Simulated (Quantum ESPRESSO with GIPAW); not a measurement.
# SiO2: NMR parameters from first principles

Aim: the magnetic shielding of every site in SiO2.

Method: DFT, PBEsol, plane-wave PAW (pslibrary 1.0.0 recipes), scalar-relativistic, GIPAW; a patched development version of the program, in Quantum ESPRESSO with GIPAW 8.0dev (patched build).

## (1) The starting structure

The structure is tetragonal, space group P4_32_12 (No. 96). Conventional cell: a = 7.446 Å, b = 7.446 Å, c = 8.584 Å, α = 90.00°, β = 90.00°, γ = 90.00°. Si has 4 O at 1.61 Å nearest. Nearest to O lie 2 Si at 1.61 Å. O has 2 Si at 1.61 Å nearest. Farther neighbours and most contacts between anions are not listed.

The cell is an entry of the Crystallography Open Database; it need not be the form that is stable at ambient conditions.

This structure had its atoms relaxed beforehand (DFT, PBEsol, plane-wave PAW (pslibrary 1.0.0 recipes), Quantum ESPRESSO with GIPAW), starting from the database entry, since shieldings follow bond lengths closely.

## (2) The SCF step

The shielding is a linear response of the occupied states, which this run provides. It is converged far beyond what an energy needs, since the response uses the wavefunctions themselves. No empty states are asked for: the response is solved without them. The mesh has a spacing of 0.43 Å⁻¹ at most. The PAW files were made with ld1.x from the pslibrary 1.0.0 recipes, with GIPAW reconstruction switched on.

scf.in reads:

```
&control
  calculation = 'scf'
  prefix = 'x'
  outdir = './tmp/'
  pseudo_dir = './'
/
&system
  ibrav = 0
  nat = 36
  ntyp = 2
  ecutwfc = 55
  ecutrho = 330
  nbnd = 96
/
&electrons
  conv_thr = 1.0d-10
  mixing_beta = 0.7
  electron_maxstep = 100
/
ATOMIC_SPECIES
  Si 28.085 Si.pbesol-n-kjpaw_psl.1.0.0-gipaw.UPF
  O 15.999 O.pbesol-n-kjpaw_psl.1.0.0-gipaw.UPF
CELL_PARAMETERS angstrom
  7.44620000 0.00000000 0.00000000
  0.00000000 7.44620000 0.00000000
  0.00000000 0.00000000 8.58380000
ATOMIC_POSITIONS crystal
  Si 0.91030258 0.08969742 0.25000000
  Si 0.58969742 0.58969742 0.50000000
  Si 0.08969742 0.91030258 0.75000000
  Si 0.41030258 0.41030258 0.00000000
  Si 0.11683292 0.32228198 0.74078824
  Si 0.17771802 0.61683292 0.49078824
  Si 0.88316708 0.67771802 0.24078824
  Si 0.82228198 0.38316708 -0.00921176
  Si 0.61683292 0.17771802 0.50921176
  Si 0.67771802 0.88316708 0.75921176
  Si 0.38316708 0.82228198 1.00921176
  Si 0.32228198 0.11683292 0.25921176
  O 0.28597548 0.36635887 0.85151973
  O 0.13364113 0.78597548 0.60151973
  O 0.71402452 0.63364113 0.35151973
  O 0.86635887 0.21402452 0.10151973
  O 0.78597548 0.13364113 0.39848027
  O 0.63364113 0.71402452 0.64848027
  O 0.21402452 0.86635887 0.89848027
  O 0.36635887 0.28597548 0.14848027
  O 0.12012361 0.11373330 0.69299159
  O 0.38626670 0.62012361 0.44299159
  O 0.87987639 0.88626670 0.19299159
  O 0.61373330 0.37987639 0.94299159
  O 0.62012361 0.38626670 0.55700841
  O 0.88626670 0.87987639 0.80700841
  O 0.37987639 0.61373330 0.05700841
  O 0.11373330 0.12012361 0.30700841
  O 0.12711579 0.43311562 0.58012012
  O 0.06688438 0.62711579 0.33012012
  O 0.87288421 0.56688438 0.08012012
  O 0.93311562 0.37288421 0.83012012
  O 0.62711579 0.06688438 0.66987988
  O 0.56688438 0.87288421 0.91987988
  O 0.37288421 0.93311562 0.16987988
  O 0.43311562 0.12711579 0.41987988
K_POINTS automatic
  2 2 2 1 1 1
```

Run with:

```
$ mpirun -np 4 pw.x -nk 2 -in scf.in > scf.out
```

The log of the run:

```text
using ibrav=0 with symmetry is DISCOURAGED, use correct ibrav instead

     suboptimal parallelization: some nodes have no k-points

     bravais-lattice index     =            0
     lattice parameter (alat)  =      14.0713  a.u.
     unit-cell volume          =    3211.7785 (a.u.)^3
     number of atoms/cell      =           36
     number of atomic types    =            2
     number of electrons       =       192.00
     number of Kohn-Sham states=           96
     kinetic-energy cutoff     =      55.0000  Ry
     charge density cutoff     =     330.0000  Ry
     scf convergence threshold =      1.0E-10
     mixing beta               =       0.7000
     number of iterations used =            8  plain     mixing
     Exchange-correlation= SLA-PW-PSX-PSC
                           (   1   4  10   8   0   0   0)
[...]
Si                4.00    28.08500     Si( 1.00)
     O                 6.00    15.99900     O ( 1.00)

      8 Sym. Ops. (no inversion) found ( 6 have fractional translation)
[...]
number of k points=     1
[...]
Dense  grid:   325077 G-vectors     FFT dimensions: (  90,  90,  96)

     Smooth grid:   177085 G-vectors     FFT dimensions: (  72,  72,  80)

     Check: negative core charge=   -0.000003

     Initial potential from superposition of free atoms

     starting charge     191.9935, renormalised to     192.0000
     Starting wfcs are  144 randomized atomic wfcs

     Self-consistent Calculation

     iteration #  1     ecut=    55.00 Ry     beta= 0.70
     Davidson diagonalization with overlap
     ethr =  1.00E-02,  avg # of iterations =  2.0

     total energy              =   -1531.36587813 Ry
     estimated scf accuracy    <      11.39152396 Ry

     iteration #  2     ecut=    55.00 Ry     beta= 0.70
     Davidson diagonalization with overlap
     ethr =  5.93E-03,  avg # of iterations = 12.0

     total energy              =   -1538.52725359 Ry
     estimated scf accuracy    <       4.48270370 Ry

     iteration #  3     ecut=    55.00 Ry     beta= 0.70
     Davidson diagonalization with overlap
     ethr =  2.33E-03,  avg # of iterations =  2.0

     total energy              =   -1538.29222534 Ry
     estimated scf accuracy    <       1.36769691 Ry

[...]
total energy              =   -1539.53234509 Ry
[...]
iteration # 42     ecut=    55.00 Ry     beta= 0.70
     Davidson diagonalization with overlap
     ethr =  3.63E-13,  avg # of iterations =  1.0

     total energy              =   -1539.53234509 Ry
     estimated scf accuracy    <          4.5E-10 Ry

     iteration # 43     ecut=    55.00 Ry     beta= 0.70
     Davidson diagonalization with overlap
     ethr =  2.34E-13,  avg # of iterations =  5.0

     End of self-consistent calculation
     [one-electron energies left out]

!    total energy              =   -1539.53234509 Ry
     total all-electron energy =    -10552.813273 Ry
     estimated scf accuracy    <          3.5E-11 Ry

     The total energy is the sum of the following terms:
     one-electron contribution =    -442.68861529 Ry
     hartree contribution      =     326.39586755 Ry
     xc contribution           =    -254.73813637 Ry
     ewald contribution        =    -533.77586750 Ry
     one-center paw contrib.   =    -634.72559348 Ry

     convergence has been achieved in  43 iterations
[...]
JOB DONE.
```

The job ended after 5 min (4 MPI ranks of Arm Neoverse V2, shared host; peak memory 1.9 GiB).

It converged in 43 cycles to an estimated accuracy of 4e-11 Ry, on 1 irreducible k-points.

(Continued in part 2 of 2.)

[Banner, clock, file and message-heading lines were taken out of the pw.x and gipaw.x logs.]

[Logs are printed without paths, hosts, clocks, repeated set-up lines and the standing remarks that a program may print on its own settings, such as how far it seeks lower states.]

[Hosts, paths, dates, database ids (printed as entryN), source tags and the programs' standing remarks are cut or masked in the printed files.]

[Where no reference line passes its bar on scatter, no shift is given, so a measured shift of this compound may stand uncompared.]
